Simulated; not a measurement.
# Settings and their price: cubic perovskite-type RbCaH3, size series (40 atoms)

The cell holds 40 atoms: 8 Rb, 8 Ca and 24 H. Its edges and angles: a = 9.094 Å, b = 9.094 Å, c = 9.094 Å, α = 90.0°, β = 90.0°, γ = 90.0°. It derives from RbCaH3 (cubic perovskite-type), repeated 2×2×2. Cubic perovskite-type RbCaH3 (cell 4.547, 4.547, 4.547, 90, 90, 90), 2 x 2 x 2 conventional cells; every coordinate displaced by a Gaussian of 0.05 Å.

Geometry: as built.

Reference run: Kohn-Sham DFT, PBE, PAW (set soft_2), plane waves, cutoff 420 eV, k-mesh 2×2×2, gaussian smearing of 0.05 eV.

- r.m.s. force component: 0.1821 eV/Å
- pressure: 0.003785 GPa
- gap (highest filled to lowest empty level): 3.111 eV
- SCF cycles: 6
- time: 16 s on 4 threads of AMD EPYC 7R43, shared host

**Question.** The same geometry is run again with each of these changes. How far do the results move, and how long does each run take?
- support functions high
- k-mesh 3×3×3
- accuracy high
- own harder PAW set (800 eV)
- Γ point alone
- cutoff 300 eV
- cutoff 600 eV
- support functions low

Differences are against the plane-wave reference (Kohn-Sham DFT, PBE, PAW (set soft_2), plane waves), whose r.m.s. force component is 0.182 eV/Å. Energies are set beside the reference only for runs with its functional, potentials and electron count. The program adds a Pulay correction for the finite basis to its stress, so pressure follows the cutoff otherwise than in a code without one. Times are for 4 threads of AMD EPYC 7R43, shared host. The reference's time includes the DOS and grids, which some other runs skip.

| run | Δ force, r.m.s. (meV/Å) | share of r.m.s. force (%) | Δ energy (meV/atom) | Δ pressure (GPa) | Δ gap (eV) | cycles | time | host memory (GiB) |
| --- | --- | --- | --- | --- | --- | --- | --- | --- |
| reference | - | - | - | - | - | 6 | 16 s | 2.2 |
| support functions high | 0.158 | 0.0866 | -1.14 | -4.0e-4 | 3.0e-4 | 13 | 60 s | 1.6 |
| k-mesh 3×3×3 | 0.046 | 0.0253 | -0.0367 | -0.0015 | 2.0e-4 | 6 | 46 s | 2.6 |
| accuracy high | 0.013 | 0.0073 | 0 | 0 | 0 | 8 | 17 s | 2.3 |
| own harder PAW set (800 eV) | 0.143 | 0.0785 | - | -0.001 | 3.0e-4 | 8 | 66 s | 6.4 |
| Γ point alone | 6.61 | 3.63 | 16.6 | 0.459 | -0.0176 | 6 | 2.8 s | 0.72 |
| cutoff 300 eV | 2.55 | 1.40 | 14.3 | 0.0252 | 0.0016 | 7 | 9.7 s | 1.5 |
| cutoff 600 eV | 0.134 | 0.0736 | -0.987 | 3.0e-4 | 0 | 6 | 34 s | 3.5 |
| support functions low | 0.25 | 0.137 | -1.13 | 9.0e-4 | 6.0e-4 | 9 | 32 s | 1.1 |

The change to own harder PAW set (800 eV) moves the forces by 0.14 meV/Å r.m.s. (0.079 %). Among numerical settings the force difference runs from 0.013 meV/Å (accuracy high) to 6.6 meV/Å (Γ point alone). At 40 atoms the fastest of the runs at a preset level, support functions low, takes roughly 2.0 times the time of plane waves (whose run also made extra analyses, so the like-for-like ratio is larger), in 9 SCF cycles against 6. Differences between support functions and plane waves include what basis error the plane-wave run still has. 

[Hosts, paths, dates, database ids (printed as entryN), source tags and the programs' standing remarks are cut or masked in the printed files.]
